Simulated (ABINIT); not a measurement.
# BeSe (F-43m): G0W0 in ABINIT against the exchange cutoff, part 2 of 2

Aim: move the exchange cutoff of a G0W0 run on BeSe (F-43m) over a wide range.

ABINIT 10.8.3; PBE and many-body steps on it, plane waves. Known limits of the many-body steps: not at the basis limit; exchange with frozen shells missing; no spin-orbit coupling; coarse k mesh.

So far. Step 2 (Screening, 4×4×4 mesh, 28 bands, screening to 106.1 eV): Local fields lower ε∞ by 12 %. On a Γ-centred mesh this coarse the value itself is usually too large, while a short band sum pulls it down.

The database entry behind the starting cell differs from later determinations by our own check (about 1.3 % short), so it need not match the best structure at ambient conditions.

**5. 15.6 Ha**

Level of this step: G0W0 on PBE, plane waves, norm-conserving pseudopotentials (ABINIT).

The self-energy is evaluated for the states that the input lists, and the levels follow from it, in one-shot runs by the linearised quasiparticle equation.

File run.abi:

```
acell 3*1.0 Angstrom
rprim 
  -0.000000000000 2.535000000000 2.535000000000
  2.535000000000 0.000000000000 2.535000000000
  2.535000000000 2.535000000000 -0.000000000000
ntypat 2
znucl 4 34
natom 2
typat 1 2
xred 
  0.000000000000 0.000000000000 0.000000000000
  0.250000000000 0.250000000000 0.250000000000
pp_dirpath "pseudos"
pseudos "Be.upf, Se.upf"
ecut 39
ngkpt 4 4 4
nshiftk 1
shiftk 0 0 0
kptopt 1
chksymbreak 0
istwfk *1
occopt 1
irdwfk 1
optdriver 4
nband 28
gwcalctyp 0
ecutsigx 15.6
symsigma 1
nkptgw 2
kptgw 
  0.0000000000 0.0000000000 0.0000000000
  0.5000000000 0.5000000000 0.0000000000
bdgw 
  8 14
  9 12
ecuteps 3.9
irdscr 1
ppmodel 1
indata_prefix "in"
outdata_prefix "out"
tmpdata_prefix "tmp"
```

Launch:

```
OMP_NUM_THREADS=1 mpirun -n 4 abinit run.abi > log
```

Output:

```text
.Version 10.8.3 of ABINIT. v10.8.2 released Aug 2026.

 Symmetries : space group F-4 3 m (#216); Bravais cF (face-center cubic)
[... echo of the input left out ...]
== DATASET  1 ==================================================================
-   mpi_nproc: 4, omp_nthreads: 1 (-1 if OMP is not activated)

--- !DatasetInfo
iteration_state: {dtset: 1, }
dimensions: {natom: 2, nkpt: 8, mband: 28, nsppol: 1, nspinor: 1, nspden: 1, mpw: 2637, }
cutoff_energies: {ecut:  39.0, pawecutdg:  -1.0, }
[...]
Band     E0 <VxcDFT>   SigX SigC(E0)      Z dSigC/dE  Sig(E)    E-E0       E
[...]
11   6.631  -9.438  -5.222  -3.366   0.831  -0.203  -8.732   0.706   7.337
       12   8.295 -10.266  -5.488  -3.467   0.826  -0.210  -9.183   1.083   9.378

== END DATASET(S) ==============================================================
================================================================================

 -outvars: echo values of variables after computation  --------
           etotal      0.0000000000E+00
            nband          28
             nkpt           8
          spgroup         216
 [... the other variables as echoed above ...]

 Calculation completed.
```

Run time: 3.5 s. Hardware: 4 MPI ranks of Arm Neoverse N1, shared host; peak memory 0.37 GiB.

Numbers from this step:

```
G0W0 gap on the points computed              : 4.194 eV
starting gap on the mesh                     : 2.536 eV
k of the valence top                         : 0, 0, 0
k of the conduction bottom                   : 0.5, 0.5, 0
least direct G0W0 gap on the computed points : 6.431 eV
```

The gap on the mesh goes from 2.54 eV to 4.19 eV, a correction of +1.66 eV.

**6. 27.3 Ha**

Changes to run.abi since step 5:

```diff
@@ -26,3 +26,3 @@
 gwcalctyp 0
-ecutsigx 15.6
+ecutsigx 27.3
 symsigma 1
```

Output:

```text
.Version 10.8.3 of ABINIT. v10.8.2 released Aug 2026.

 Symmetries : space group F-4 3 m (#216); Bravais cF (face-center cubic)
[... echo of the input left out ...]
== DATASET  1 ==================================================================
-   mpi_nproc: 4, omp_nthreads: 1 (-1 if OMP is not activated)

--- !DatasetInfo
iteration_state: {dtset: 1, }
dimensions: {natom: 2, nkpt: 8, mband: 28, nsppol: 1, nspinor: 1, nspden: 1, mpw: 2637, }
cutoff_energies: {ecut:  39.0, pawecutdg:  -1.0, }
[...]
Band     E0 <VxcDFT>   SigX SigC(E0)      Z dSigC/dE  Sig(E)    E-E0       E
[...]
11   6.631  -9.438  -5.250  -3.366   0.831  -0.203  -8.756   0.683   7.314
       12   8.295 -10.266  -5.574  -3.467   0.826  -0.210  -9.254   1.012   9.307

== END DATASET(S) ==============================================================
================================================================================

 -outvars: echo values of variables after computation  --------
           etotal      0.0000000000E+00
            nband          28
             nkpt           8
          spgroup         216
 [... the other variables as echoed above ...]

 Calculation completed.
```

It took 3.7 s on 4 MPI ranks; peak memory 0.44 GiB.

Numbers from this step:

| Property | Result |
| --- | --- |
| G0W0 gap on the points computed | 4.221 eV |
| starting gap on the mesh | 2.536 eV |
| k of the valence top | 0, 0, 0 |
| k of the conduction bottom | 0.5, 0.5, 0 |
| least direct G0W0 gap on the computed points | 6.434 eV |

Against the run before, the gap moves by +0.027 eV.

**7. 39 Ha**

Changes to run.abi since step 6:

```diff
@@ -26,3 +26,3 @@
 gwcalctyp 0
-ecutsigx 27.3
+ecutsigx 39
 symsigma 1
```

Output:

```text
.Version 10.8.3 of ABINIT. v10.8.2 released Aug 2026.

 Symmetries : space group F-4 3 m (#216); Bravais cF (face-center cubic)
[... echo of the input left out ...]
== DATASET  1 ==================================================================
-   mpi_nproc: 4, omp_nthreads: 1 (-1 if OMP is not activated)

--- !DatasetInfo
iteration_state: {dtset: 1, }
dimensions: {natom: 2, nkpt: 8, mband: 28, nsppol: 1, nspinor: 1, nspden: 1, mpw: 2637, }
cutoff_energies: {ecut:  39.0, pawecutdg:  -1.0, }
[...]
Band     E0 <VxcDFT>   SigX SigC(E0)      Z dSigC/dE  Sig(E)    E-E0       E
[...]
11   6.631  -9.438  -5.262  -3.366   0.831  -0.203  -8.765   0.673   7.305
       12   8.295 -10.266  -5.601  -3.467   0.826  -0.210  -9.276   0.990   9.285

== END DATASET(S) ==============================================================
================================================================================

 -outvars: echo values of variables after computation  --------
           etotal      0.0000000000E+00
            nband          28
             nkpt           8
          spgroup         216
 [... the other variables as echoed above ...]

 Calculation completed.
```

Elapsed: 3.9 s, on 4 MPI ranks; peak memory 0.51 GiB; 15 s of CPU time.

This step gave:

```
G0W0 gap on the points computed              : 4.215 eV
starting gap on the mesh                     : 2.536 eV
k of the valence top                         : 0, 0, 0
k of the conduction bottom                   : 0.5, 0.5, 0
least direct G0W0 gap on the computed points : 6.429 eV
```

Against the run before, the gap moves by −0.006 eV.

**8. The runs together**

Times are wall times on 4 MPI ranks of Arm Neoverse N1, shared host, good to a factor of about two. A run's time includes the screening step that it read.

| run | mesh | bands | screening cutoff (eV) | DFT gap (eV) | gap on the mesh (eV) | direct (eV) | ε∞ used | time |
| --- | --- | --- | --- | --- | --- | --- | --- | --- |
| 3.9 Ha | 4×4×4 | 28 | 106.1 | 2.536 | 3.674 | 6.691 | 6.91 | 10 s |
| 7.8 Ha | 4×4×4 | 28 | 106.1 | 2.536 | 4.075 | 6.590 | 6.91 | 10 s |
| 15.6 Ha | 4×4×4 | 28 | 106.1 | 2.536 | 4.194 | 6.431 | 6.91 | 10 s |
| 27.3 Ha | 4×4×4 | 28 | 106.1 | 2.536 | 4.221 | 6.434 | 6.91 | 10 s |
| 39 Ha | 4×4×4 | 28 | 106.1 | 2.536 | 4.215 | 6.429 | 6.91 | 11 s |

**9. Summary of results**

| Property | Result |
| --- | --- |
| 3.9 Ha | 3.674 eV |
| 7.8 Ha | 4.075 eV |
| 15.6 Ha | 4.194 eV |
| 27.3 Ha | 4.221 eV |
| 39 Ha | 4.215 eV |
| known limits | not at the basis limit; exchange with frozen shells missing; no spin-orbit coupling; coarse k mesh |

What this shows: The setting moved: exchange cutoff. From 3.9 Ha to 39 Ha the gap moves by +0.54 eV. It holds to 0.03 eV from 15.6 Ha on. Bands and screening cutoff are coupled, so a series along one setting does not show full convergence. Below the screening cutoff the correlation part is cut too. Bands and cutoff are finite, so the gap is not at the basis limit. The miss can reach some tenths of an eV and take either sign; the mesh is an error of its own. In the G0W0 runs levels were corrected at 2 k points alone, so a gap called «on the mesh» is the least over those, and an edge elsewhere would be missed. The 4×4×4 mesh is coarse for this cell, which bears on the long-range parts of exchange and screening. The norm-conserving file of at least one element keeps a d shell over frozen s and p shells of the same row. Exchange with those shells is missing from the self-energy, an error of 0.3 to 0.9 eV in cases checked, whose sign depends on which edge lies on those atoms. The many-body steps are scalar-relativistic: spin-orbit coupling is not in them.

[Paths, hosts, dates, memory and timing lines, banners, echoed tables and standing remarks are left out of the program output.]

[Logs are printed without paths, hosts, clocks, repeated set-up lines and the standing remarks that a program may print on its own settings, such as how far it seeks lower states.]

[Runs of the session that timed out or met a known fault of the program may be left out.]

[Hosts, paths, dates, database ids (printed as entryN), source tags and the programs' standing remarks are cut or masked in the printed files.]

[G0W0 gaps are taken among the corrected bands and points alone; a level outside them can change the order at an edge.]

[Where the unnamed code stands beside ABINIT at settings called matched, ABINIT's density can come from a denser mesh and the files from another edition; pairs whose starting gaps differed by over 0.03 eV were left out, so agreement reads better than it is.]
